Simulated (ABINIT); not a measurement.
# PbS (R3m): a self-consistent loop beyond G0W0, cycle by cycle, part 3 of 3

How far does self-consistency move the gap of PbS (R3m)?

ABINIT 10.8.3; LDA and many-body steps on it, plane waves. Known limits of the many-body steps: not at the basis limit; model gap, bands may invert with spin-orbit coupling; mesh may overstate the screening; no spin-orbit coupling; coarse k mesh.

So far. Step 7 (evGW0, cycle 3): Against the cycle before, the gap moves by +0.003 eV. Step 10 (evGW, cycle 1): Against G0W0 in ABINIT (4×4×4 mesh, 78 bands, screening to 130.6 eV, Godby-Needs plasmon pole), the gap moves by +0.140 eV.

## Step 12: Screening, 4×4×4 mesh, 78 bands, screening to 130.6 eV

This step: RPA screening on LDA from quasiparticle energies, plane waves, norm-conserving pseudopotentials.

run.abi reads:

```
acell 3*1.0 Angstrom
rprim 
  2.112661705785 1.219745804520 3.451916251808
  -2.112661705785 1.219745804520 3.451916251808
  0.000000000000 -2.439491609106 3.451916251784
ntypat 2
znucl 82 16
natom 2
typat 1 2
xred 
  0.980565780000 0.980565780000 0.980565780000
  0.475035550000 0.475035550000 0.475035550000
pp_dirpath "pseudos"
pseudos "Pb.upf, S.upf"
ecut 32
ngkpt 4 4 4
nshiftk 1
shiftk 0 0 0
kptopt 1
chksymbreak 0
istwfk *1
occopt 1
irdwfk 1
optdriver 3
nband 78
ecuteps 4.8
inclvkb 2
awtr 1
symchi 1
irdqps 1
gwcalctyp 10
nqptdm 12
qptdm 
  0.2500000000 0.0000000000 0.0000000000
  0.5000000000 0.0000000000 0.0000000000
  0.2500000000 0.2500000000 0.0000000000
  0.5000000000 0.2500000000 0.0000000000
  -0.2500000000 0.2500000000 0.0000000000
  0.5000000000 0.5000000000 0.0000000000
  0.2500000000 0.2500000000 0.2500000000
  0.5000000000 0.2500000000 0.2500000000
  -0.2500000000 0.2500000000 0.2500000000
  0.5000000000 0.5000000000 0.2500000000
  -0.2500000000 0.5000000000 0.2500000000
  0.5000000000 0.5000000000 0.5000000000
indata_prefix "in"
outdata_prefix "out"
tmpdata_prefix "tmp"
```

mrgscr.stdin reads:

```
2
merged
q0_SCR
out_SCR
1
```

Command:

```console
> OMP_NUM_THREADS=1 mpirun -n 4 abinit run.abi > log; mrgscr < mrgscr.stdin
```

The program printed:

```text
.Version 10.8.3 of ABINIT. v10.8.2 released Aug 2026.

 Symmetries : space group R3 m (#160); Bravais hR (rhombohedral)
[... echo of the input left out ...]
== DATASET  1 ==================================================================
-   mpi_nproc: 4, omp_nthreads: 1 (-1 if OMP is not activated)

--- !DatasetInfo
iteration_state: {dtset: 1, }
dimensions: {natom: 2, nkpt: 13, mband: 78, nsppol: 1, nspinor: 1, nspden: 1, mpw: 3138, }
cutoff_energies: {ecut:  32.0, pawecutdg:  -1.0, }
[...]
q-point number  1        q = ( 0.250000, 0.000000, 0.000000) [r.l.u.]
--------------------------------------------------------------------------------
[... chi0 elements left out ...]
  Average fulfillment of the sum rule on Im[epsilon] for q-point    2 :     81.77  [%]

--------------------------------------------------------------------------------
  q-point number  2        q = ( 0.500000, 0.000000, 0.000000) [r.l.u.]
--------------------------------------------------------------------------------
[... chi0 elements left out ...]
  Average fulfillment of the sum rule on Im[epsilon] for q-point    3 :     73.48  [%]

 [... 10 further q-points ...]
```

Run time: 36 s. Hardware: 4 MPI ranks of Arm Neoverse V1, shared host; peak memory 0.8 GiB.

This step gave:

| Item | Value |
| --- | --- |
| plasma frequency | 26.90 eV |
| plane waves in the screening matrix | 169 |

This screening reads the quasiparticle levels of the cycle before.

## Step 13: evGW, cycle 2

This step: evGW on LDA, plane waves, norm-conserving pseudopotentials.

Changes to run.abi since step 12:

```diff
@@ -23,12 +23,10 @@
 irdwfk 1
-optdriver 3
+optdriver 4
 nband 78
-ecuteps 4.8
-inclvkb 2
-awtr 1
-symchi 1
-irdqps 1
 gwcalctyp 10
-nqptdm 12
-qptdm 
+ecutsigx 32
+symsigma 1
+nkptgw 13
+kptgw 
+  0.0000000000 0.0000000000 0.0000000000
   0.2500000000 0.0000000000 0.0000000000
@@ -45,2 +43,20 @@
   0.5000000000 0.5000000000 0.5000000000
+bdgw 
+  11 21
+  11 21
+  11 21
+  11 21
+  11 21
+  11 21
+  11 21
+  11 21
+  11 21
+  11 21
+  11 21
+  11 21
+  11 21
+ecuteps 4.8
+irdscr 1
+ppmodel 1
+irdqps 1
 indata_prefix "in"
```

Command:

```console
> OMP_NUM_THREADS=1 mpirun -n 4 abinit run.abi > log
```

The program printed:

```text
.Version 10.8.3 of ABINIT. v10.8.2 released Aug 2026.

 Symmetries : space group R3 m (#160); Bravais hR (rhombohedral)
[... echo of the input left out ...]
== DATASET  1 ==================================================================
-   mpi_nproc: 4, omp_nthreads: 1 (-1 if OMP is not activated)

--- !DatasetInfo
iteration_state: {dtset: 1, }
dimensions: {natom: 2, nkpt: 13, mband: 78, nsppol: 1, nspinor: 1, nspden: 1, mpw: 3138, }
cutoff_energies: {ecut:  32.0, pawecutdg:  -1.0, }
[...]
.  kptgw no:  3; Maximum DeltaE = (  -0.003   0.000) for band index:  1
[...]
.  kptgw no: 12; Maximum DeltaE = (  -0.004  -0.000) for band index:  1
.  kptgw no: 13; Maximum DeltaE = (  -0.003   0.000) for band index:  1

== END DATASET(S) ==============================================================
================================================================================

 -outvars: echo values of variables after computation  --------
           etotal      0.0000000000E+00
            nband          78
             nkpt          13
          spgroup         160
 [... the other variables as echoed above ...]

 Calculation completed.
```

The job ended after 2.9 min (4 MPI ranks; peak memory 1.6 GiB).

Numbers from this step:

| Quantity | Value |
| --- | --- |
| quasiparticle gap on the mesh | 0.8390 eV |
| gap of the density functional on the mesh | 0.3282 eV |
| k of the valence top | 0.5, 0.5, 0.5 |
| k of the conduction bottom | 0.5, 0.5, 0.5 |
| least direct quasiparticle gap on the computed points | 0.8390 eV |

Against the cycle before, the gap moves by +0.003 eV.

## Step 14: Side by side

Times are wall times on 4 MPI ranks of Arm Neoverse V1, shared host, good to a factor of about two. A run's time includes the screening step that it read.

| run | mesh | bands | screening cutoff (eV) | DFT gap (eV) | gap on the mesh (eV) | direct (eV) | ε∞ used | time |
| --- | --- | --- | --- | --- | --- | --- | --- | --- |
| G0W0 | 4×4×4 | 78 | 130.6 | 0.328 | 0.696 | 0.696 | 71.22 | 50 s |
| evGW0, cycle 1 | 4×4×4 | 78 | 130.6 | 0.328 | 0.782 | 0.782 | 71.22 | 3.6 min |
| evGW0, cycle 2 | 4×4×4 | 78 | 130.6 | 0.328 | 0.743 | 0.743 | 71.22 | 3.6 min |
| evGW0, cycle 3 | 4×4×4 | 78 | 130.6 | 0.328 | 0.746 | 0.746 | 71.22 | 3.6 min |
| evGW, cycle 1 | 4×4×4 | 78 | 130.6 | 0.328 | 0.836 | 0.836 | 35.29 | 3.6 min |
| evGW, cycle 2 | 4×4×4 | 78 | 130.6 | 0.328 | 0.839 | 0.839 | 32.64 | 3.6 min |

## Step 15: Summary of results

```json
{
  "G0W0": "0.696 eV",
  "evGW0, cycle 1": "0.782 eV",
  "evGW0, cycle 2": "0.743 eV",
  "evGW0, cycle 3": "0.746 eV",
  "evGW, cycle 1": "0.836 eV",
  "evGW, cycle 2": "0.839 eV",
  "known limits": "not at the basis limit; model gap, bands may invert with spin-orbit coupling; mesh may overstate the screening; no spin-orbit coupling; coarse k mesh"
}
```

**Reading.** Only the bands that the input lists are updated; the others, empty or deep, keep the functional's energies or take a rigid shift. The evGW loop starts from the last levels of evGW0, so its cycles and time come on top of those. evGW0 ends at 0.75 eV, +0.05 eV from G0W0, after 3 cycles that took 8.8 min beside the first screening; the last moved the gap by 0.003 eV. evGW ends at 0.84 eV, +0.14 eV from G0W0, after 2 cycles that took 7.3 min beside the first screening; the last moved the gap by 0.003 eV. The first cycle of evGW0 takes the full correction, without the factor Z, so it overshoots the one-shot value. Bands and cutoff are finite, so the gap is not at the basis limit. The miss can reach some tenths of an eV and take either sign; the mesh is an error of its own. The 4×4×4 mesh is coarse for this cell, which bears on the long-range parts of exchange and screening. Where an edge is built on 6p states of lead, bismuth or thallium, scalar-relativistic gaps usually stand too wide, by a few tenths to over one eV. With atoms this heavy and so narrow a gap, spin-orbit coupling can invert the bands. These scalar-relativistic gaps are then model values, not to be set against experiment, and a spin-orbit change taken from DFT can't simply be added. The RPA ε∞ on this mesh reaches over 25; with a narrow direct gap a coarse mesh can overstate it, and the correction is then too small. In the updated screening the q = 0 part is built from Kohn-Sham bands under a rigid shift, the other q from the quasiparticle levels.

[Paths, hosts, dates, memory and timing lines, banners, echoed tables and standing remarks are left out of the program output.]

[Logs are printed without paths, hosts, clocks, repeated set-up lines and the standing remarks that a program may print on its own settings, such as how far it seeks lower states.]

[Runs of the session that timed out or met a known fault of the program may be left out.]

[Hosts, paths, dates, database ids (printed as entryN), source tags and the programs' standing remarks are cut or masked in the printed files.]

[G0W0 gaps are taken among the corrected bands and points alone; a level outside them can change the order at an edge.]

[Where the unnamed code stands beside ABINIT at settings called matched, ABINIT's density can come from a denser mesh and the files from another edition; pairs whose starting gaps differed by over 0.03 eV were left out, so agreement reads better than it is.]
